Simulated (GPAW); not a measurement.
HfSeS (P3m1), treated twice.

```cif
data_structure
_symmetry_space_group_name_H-M 'P 1'
_symmetry_Int_Tables_number 1
_cell_length_a 3.7020
_cell_length_b 3.7020
_cell_length_c 6.2832
_cell_angle_alpha 90.000
_cell_angle_beta 90.000
_cell_angle_gamma 120.000
_cell_volume 74.57
loop_
_atom_site_label
_atom_site_type_symbol
_atom_site_fract_x
_atom_site_fract_y
_atom_site_fract_z
_atom_site_occupancy
Hf1 Hf 0.66667 0.33333 0.98812 1
Se2 Se 0.00000 0.00000 0.24248 1
S3 S 0.33333 0.66667 0.76939 1
```

The cell and positions are those that the Materials Project relaxed with its own functionals (PBE, PBE+U or r2SCAN), kept fixed. Spin-orbit coupling is left out unless a run names it.

The first (GPAW, G0W0 on LDA, PAW, 3×3×2 mesh, 159 bands, screening to 96 eV, Godby-Needs plasmon pole) moved the gap on the mesh from 0.82 eV to 1.86 eV.

Question: What gap does the second give (GPAW, G0W0 on LDA, PAW, 3×3×2 mesh, 159 bands, screening to 96 eV, full frequency, Hilbert transform)?

1.87 eV, that is +0.01 eV from the first. These two treatments agree here; that need not hold for other pole counts or grids.

These stock PAW sets were not made for GW; the filled d or f shell of Hf and Se lies in the frozen core, which bears on start and correction.

In the G0W0 run levels were corrected at 2 k points alone, so a gap called «on the mesh» is the least over those, and an edge elsewhere would be missed.

Wall times in the study that this comes from, which may hold more runs than are used here (GPAW, LDA, HfSeS, 3 atoms, cutoff 450 eV), all on 4 MPI ranks of Intel Xeon 6975P-C (Granite Rapids), shared host:

| run | k-mesh | bands | screening cutoff | frequencies | wall time |
| --- | --- | --- | --- | --- | --- |
| SCF | 6×6×4 | – | – | – | 6.5 s |
| states at fixed density | 3×3×2 | 352 | – | – | 13 s |
| G0W0 | 3×3×2 | 159 | 96 eV | plasmon pole | 19 s |
| G0W0 | 3×3×2 | 159 | 96 eV | full frequency | 48 s |

Each time is that of one step. Some steps read the files of earlier runs, which need not all be listed here.

[Paths, hosts, dates, memory and timing lines, banners, echoed tables and standing remarks are left out of the program output.]

[Logs are printed without paths, hosts, clocks, repeated set-up lines and the standing remarks that a program may print on its own settings, such as how far it seeks lower states.]

[Runs of the session that timed out or met a known fault of the program may be left out.]

[Hosts, paths, dates, database ids (printed as entryN), source tags and the programs' standing remarks are cut or masked in the printed files.]
